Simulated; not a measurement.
## Tuning the hybrid under G0W0: GeSb4Te7 (P-3m1)

How do the start's gap and the G0W0 gap of GeSb4Te7 (P-3m1) follow the exact-exchange fraction?

Method: G0W0 on a series of starts, plane waves, PAW.

Report form: the programs' logs are mostly left out.

In doubt: masses and optical values from hybrid runs of this build are listed as unsure, which bears on the screening that GW takes from such a start.

### Step 1. The structure

Symmetry: P-3m1, No. 164, trigonal system. Conventional cell: a = 4.289 Å, b = 4.289 Å, c = 24.638 Å, α = 90.00°, β = 90.00°, γ = 120.00°. Nearest to Ge lie 6 Te at 3.00 Å. Sb has 6 Te at 3.01 to 3.18 Å nearest. Nearest to Sb lie 6 Te at 3.00 to 3.19 Å. Te has 3 Sb at 3.01 Å nearest. Te has 3 Sb at 3.00 Å nearest. Te has 3 Ge at 3.00 Å and 3 Sb at 3.19 Å nearest. Farther neighbours and most contacts between anions are not listed.

The cell and positions are those that the Materials Project relaxed with its own functionals (PBE, PBE+U or r2SCAN), kept fixed. Spin-orbit coupling is left out unless a step names it.

### Step 2. Start PBE

G0W0 replaces the xc potential by the self-energy, built once from these orbitals. Only a window of levels is corrected, while the sums run over the empty bands that the input names. This step takes PAW set soft_1 files.

This step: G0W0 on PBE, plane waves, PAW; PAW set soft_1.

The input, input.yaml:

```yaml
crystal:
  lattice:
    - [4.2893002584, 0.0, 0.0]
    - [-2.1446501292, 3.7146429882, 0.0]
    - [0.0, 0.0, 24.63777845]
  atoms:
    - { symbol: Ge, position: [0.0, 0.0, 0.5] }
    - { symbol: Sb, position: [0.66666667, 0.33333333, 0.91889862] }
    - { symbol: Sb, position: [0.33333333, 0.66666667, 0.3497515] }
    - { symbol: Sb, position: [0.33333333, 0.66666667, 0.08110138] }
    - { symbol: Sb, position: [0.66666667, 0.33333333, 0.6502485] }
    - { symbol: Te, position: [0.33333333, 0.66666667, 0.84973187] }
    - { symbol: Te, position: [0.66666667, 0.33333333, 0.15026813] }
    - { symbol: Te, position: [0.0, 0.0, 0.71897829] }
    - { symbol: Te, position: [0.66666667, 0.33333333, 0.4313943] }
    - { symbol: Te, position: [0.33333333, 0.66666667, 0.5686057] }
    - { symbol: Te, position: [0.0, 0.0, 0.0] }
    - { symbol: Te, position: [0.0, 0.0, 0.28102171] }
kpoints:
  mp_grid: { grid: [6, 6, 1] }
hamiltonian:
  xc: pbe
  pseudopotentials: { kind: paw, paw: { folder: soft_1 } }
scf:
  occupations: { method: fixed }
gw:
  n_empty_bands: 1028
  ecut_chi: 110.0
  qp_bands: [v4, c4]
  qp_kpoints: band_edges
  screening: { model: contour_deformation }
```

The run is started by

```sh
$ dft run input.yaml --threads 2 --pin off --max-ram 92160MiB --backend cuda --events-out ev --progress --plain --runs-dir out --devices 1 --max-vram 13GiB
```

Elapsed: 2.3 min, on 1 × NVIDIA H100 80GB HBM3 (shared by 6 runs) with 2 threads of AMD EPYC 7R13 (Zen 3), shared host; peak memory 3.5 GiB; 3.6 min of CPU time.

Numbers from this step:

- bands summed: 1121
- RPA ε∞ on this mesh (eigenvalues): 20.93, 33.62, 33.62
- plane waves in the screening matrix: 1039
- q-points in the mesh: 36
- G0W0 gap on the mesh: 0.7765 eV
- k of the valence top: 0, 0, 0
- k of the conduction bottom: 0, 0, 0
- starting gap on the mesh: 0.6008 eV
- Z at the valence top: 0.7470
- Z at the conduction bottom: 0.7554
- least direct G0W0 gap on the computed points: 0.7765 eV

The gap on the mesh goes from 0.60 eV to 0.78 eV, a correction of +0.18 eV. Between the two edge states, bare exchange in place of the xc potential would open the gap by 3.04 eV, and correlation takes back 2.87 eV.

### Step 3. Start PBE with 5 % exact exchange

The share of exact exchange in the start is moved, to follow start and result together. These starts are built on PBE, whatever the semilocal base run was.

This step: G0W0 on PBE with a share 0.05 of exact exchange, plane waves, PAW; PAW set soft_1.

Changes to input.yaml since step 2:

```diff
@@ -21,3 +21,3 @@
 hamiltonian:
-  xc: pbe
+  xc: { exchange: pbe, correlation: pbe, exx: { coeff: 0.05 } }
   pseudopotentials: { kind: paw, paw: { folder: soft_1 } }
```

It took 5.4 min on 1 × NVIDIA H100 80GB HBM3 (shared by 6 runs) with 2 threads; peak memory 4.3 GiB.

This step gave:

```
bands summed                                 : 1121
RPA ε∞ on this mesh (eigenvalues)            : 18.47, 29.61, 29.61
plane waves in the screening matrix          : 1039
q-points in the mesh                         : 36
G0W0 gap on the mesh                         : 0.8168 eV
k of the valence top                         : 0, 0, 0
k of the conduction bottom                   : 0, 0, 0
starting gap on the mesh                     : 0.7359 eV
Z at the valence top                         : 0.7568
Z at the conduction bottom                   : 0.7651
least direct G0W0 gap on the computed points : 0.8168 eV
```

Against the run with 6×6×1 mesh, 1028 empty bands, screening to 110 eV, PAW set soft_1 files on PBE, the gap moves by +0.04 eV, while the start moved by +0.14 eV.

### Step 4. Start PBE with 10 % exact exchange

This step: G0W0 on PBE with a share 0.1 of exact exchange, plane waves, PAW; PAW set soft_1.

Changes to input.yaml since step 3:

```diff
@@ -21,3 +21,3 @@
 hamiltonian:
-  xc: { exchange: pbe, correlation: pbe, exx: { coeff: 0.05 } }
+  xc: { exchange: pbe, correlation: pbe, exx: { coeff: 0.1 } }
   pseudopotentials: { kind: paw, paw: { folder: soft_1 } }
```

The job ended after 4.5 min (1 × NVIDIA H100 80GB HBM3 (shared by 6 runs) with 2 threads; peak memory 4.4 GiB).

This step gave:

```yaml
bands_summed: 1121
rpa_eps_infinity_on_this_mesh_eigenvalues: 16.52, 26.33, 26.33
plane_waves_in_the_screening_matrix: 1039
g0w0_gap_on_the_mesh: 0.8563 eV
k_of_the_valence_top: 0, 0, 0
k_of_the_conduction_bottom: 0, 0, 0
starting_gap_on_the_mesh: 0.8789 eV
least_direct_g0w0_gap_on_the_computed_points: 0.8563 eV
```

Against the run with 6×6×1 mesh, 1028 empty bands, screening to 110 eV, PAW set soft_1 files on PBE with 5 % exact exchange, the gap moves by +0.04 eV, while the start moved by +0.14 eV.

### Step 5. Start PBE with 20 % exact exchange

This step: G0W0 on PBE with a share 0.2 of exact exchange, plane waves, PAW; PAW set soft_1.

Changes to input.yaml since step 4:

```diff
@@ -21,3 +21,3 @@
 hamiltonian:
-  xc: { exchange: pbe, correlation: pbe, exx: { coeff: 0.1 } }
+  xc: { exchange: pbe, correlation: pbe, exx: { coeff: 0.2 } }
   pseudopotentials: { kind: paw, paw: { folder: soft_1 } }
```

The job ended after 5 min (1 × NVIDIA H100 80GB HBM3 (shared by 6 runs) with 2 threads; peak memory 4.6 GiB).

Numbers from this step:

- bands summed: 1121
- RPA ε∞ on this mesh (eigenvalues): 13.62, 21.33, 21.33
- plane waves in the screening matrix: 1039
- G0W0 gap on the mesh: 0.9344 eV
- k of the valence top: 0, 0, 0
- k of the conduction bottom: 0, 0, 0
- starting gap on the mesh: 1.187 eV
- least direct G0W0 gap on the computed points: 0.9344 eV

Against the run with 6×6×1 mesh, 1028 empty bands, screening to 110 eV, PAW set soft_1 files on PBE with 10 % exact exchange, the gap moves by +0.08 eV, while the start moved by +0.31 eV.

### Step 6. Start PBE with 60 % exact exchange

This step: G0W0 on PBE with a share 0.6 of exact exchange, plane waves, PAW; PAW set soft_1.

Changes to input.yaml since step 5:

```diff
@@ -21,3 +21,3 @@
 hamiltonian:
-  xc: { exchange: pbe, correlation: pbe, exx: { coeff: 0.2 } }
+  xc: { exchange: pbe, correlation: pbe, exx: { coeff: 0.6 } }
   pseudopotentials: { kind: paw, paw: { folder: soft_1 } }
```

Elapsed: 6.6 min, on 1 × NVIDIA H100 80GB HBM3 (shared by 6 runs) with 2 threads; peak memory 4.4 GiB; 8.6 min of CPU time.

This step gave:

* bands summed: 1121
* RPA ε∞ on this mesh (eigenvalues): 7.928, 11.25, 11.25
* plane waves in the screening matrix: 1039
* G0W0 gap on the mesh: 1.265 eV
* k of the valence top: 0, 0, 0
* k of the conduction bottom: 0, 0, 0
* starting gap on the mesh: 2.612 eV
* least direct G0W0 gap on the computed points: 1.265 eV

Against the run with 6×6×1 mesh, 1028 empty bands, screening to 110 eV, PAW set soft_1 files on PBE with 20 % exact exchange, the gap moves by +0.33 eV, while the start moved by +1.43 eV.

### Step 7. Start PBE with 90 % exact exchange

This step: G0W0 on PBE with a share 0.9 of exact exchange, plane waves, PAW; PAW set soft_1.

Changes to input.yaml since step 6:

```diff
@@ -21,3 +21,3 @@
 hamiltonian:
-  xc: { exchange: pbe, correlation: pbe, exx: { coeff: 0.6 } }
+  xc: { exchange: pbe, correlation: pbe, exx: { coeff: 0.9 } }
   pseudopotentials: { kind: paw, paw: { folder: soft_1 } }
```

Elapsed: 5.4 min, on 1 × NVIDIA H100 80GB HBM3 (shared by 6 runs) with 2 threads; peak memory 4.6 GiB; 7.3 min of CPU time.

Numbers from this step:

```yaml
bands_summed: 1121
rpa_eps_infinity_on_this_mesh_eigenvalues: 6.023, 7.960, 7.960
plane_waves_in_the_screening_matrix: 1039
g0w0_gap_on_the_mesh: 1.567 eV
k_of_the_valence_top: 0, 0, 0
k_of_the_conduction_bottom: 0, 0, 0
starting_gap_on_the_mesh: 3.772 eV
least_direct_g0w0_gap_on_the_computed_points: 1.567 eV
```

Against the run with 6×6×1 mesh, 1028 empty bands, screening to 110 eV, PAW set soft_1 files on PBE with 60 % exact exchange, the gap moves by +0.30 eV, while the start moved by +1.16 eV.

### Step 8. Start Hartree-Fock

This step: G0W0 on Hartree-Fock, plane waves, PAW; PAW set soft_1.

Changes to input.yaml since step 7:

```diff
@@ -21,3 +21,3 @@
 hamiltonian:
-  xc: { exchange: pbe, correlation: pbe, exx: { coeff: 0.9 } }
+  xc: hf
   pseudopotentials: { kind: paw, paw: { folder: soft_1 } }
```

Run time: 6 min. Hardware: 1 × NVIDIA H100 80GB HBM3 (shared by 6 runs) with 2 threads; peak memory 4.5 GiB; 8.1 min of CPU time.

Numbers from this step:

* bands summed: 1121
* RPA ε∞ on this mesh (eigenvalues): 5.434, 6.988, 6.988
* plane waves in the screening matrix: 1039
* G0W0 gap on the mesh: 1.658 eV
* k of the valence top: 0, 0, 0
* k of the conduction bottom: 0, 0, 0
* starting gap on the mesh: 4.257 eV
* least direct G0W0 gap on the computed points: 1.658 eV

Against the run with 6×6×1 mesh, 1028 empty bands, screening to 110 eV, PAW set soft_1 files on PBE with 90 % exact exchange, the gap moves by +0.09 eV, while the start moved by +0.48 eV.

### Step 9. The series

All with 6×6×1 mesh, 1028 empty bands, screening to 110 eV, PAW set soft_1 files. The hybrids mix exact exchange into PBE; the row at zero is PBE, and that at one is Hartree-Fock, without correlation. Times are wall times on 1 × NVIDIA H100 80GB HBM3 (shared by 6 runs) with 2 threads of AMD EPYC 7R13 (Zen 3), shared host, good to a factor of about two.

```csv
exact-exchange fraction,starting gap (eV),G0W0 gap (eV),shift (eV),mean RPA ε∞,time
0,0.60,0.78,+0.18,29.39,2.3 min
0.05,0.74,0.82,+0.08,25.89,5.4 min
0.1,0.88,0.86,−0.02,23.06,4.5 min
0.2,1.19,0.93,−0.25,18.76,5 min
0.6,2.61,1.27,−1.35,10.14,6.6 min
0.9,3.77,1.57,−2.21,7.31,5.4 min
1,4.26,1.66,−2.60,6.47,6 min
```

The parts of the quasiparticle energy at the two band edges (eV; QP = start + Σx + Σc − Vxc):

| run | edge | start | Σx | Σc | Vxc | Z | QP |
| --- | --- | --- | --- | --- | --- | --- | --- |
| PBE | valence top | 8.58 | -14.16 | -0.17 | -14.11 | 0.75 | 8.35 |
| PBE | conduction bottom | 9.18 | -10.15 | -3.04 | -13.14 | 0.76 | 9.13 |
| Hartree-Fock | valence top | 8.12 | -14.74 | 0.16 | -14.66 | 0.86 | 8.20 |
| Hartree-Fock | conduction bottom | 12.37 | -8.89 | -2.57 | -8.94 | 0.86 | 9.86 |

For a hybrid start, Vxc holds its share of exact exchange.

### Step 10. What came out

```
PBE                          : start 0.60 eV, G0W0 0.78 eV
PBE with 5 % exact exchange  : start 0.74 eV, G0W0 0.82 eV
PBE with 10 % exact exchange : start 0.88 eV, G0W0 0.86 eV
PBE with 20 % exact exchange : start 1.19 eV, G0W0 0.93 eV
PBE with 60 % exact exchange : start 2.61 eV, G0W0 1.27 eV
PBE with 90 % exact exchange : start 3.77 eV, G0W0 1.57 eV
Hartree-Fock                 : start 4.26 eV, G0W0 1.66 eV
known limits                 : not at the basis limit; mesh may overstate the screening; no spin-orbit coupling; coarse k mesh
```

**Reading.** From 0 to 1 the starting gap changes by +3.66 eV and the G0W0 gap by +0.88 eV, while the mean ε∞ goes from 29.39 to 6.47. The correction changes sign near 0.09, where start and G0W0 agree at about 0.85 eV; one over ε∞ there is 0.04. Bands and cutoff are finite, so the gap is not at the basis limit. The miss can reach some tenths of an eV and take either sign; the mesh is an error of its own. The 6×6×1 mesh is coarse for this cell (its supercell is 25 Å along the shortest edge). The RPA ε∞ on it, from the PBE start, is 20.93 and 33.62; such meshes misread the long-range screening, most where the gap is narrow. The program warns that the mesh is coarse for exact exchange, which bears on the hybrid start's gap. For the PBE and PBE with 5 % exact exchange start: The RPA ε∞ on this mesh reaches over 25; with a narrow direct gap a coarse mesh can overstate it, and the correction is then too small. The many-body steps are scalar-relativistic: spin-orbit coupling is not in them.

[Paths, hosts, dates, memory and timing lines, banners, echoed tables and standing remarks are left out of the program output.]

[Logs are printed without paths, hosts, clocks, repeated set-up lines and the standing remarks that a program may print on its own settings, such as how far it seeks lower states.]

[Runs of the session that timed out or met a known fault of the program may be left out.]

[Cells called generated may have been cut or substituted from an entry of the Crystallography Open Database or the Materials Project.]

[Hosts, paths, dates, database ids (printed as entryN), source tags and the programs' standing remarks are cut or masked in the printed files.]
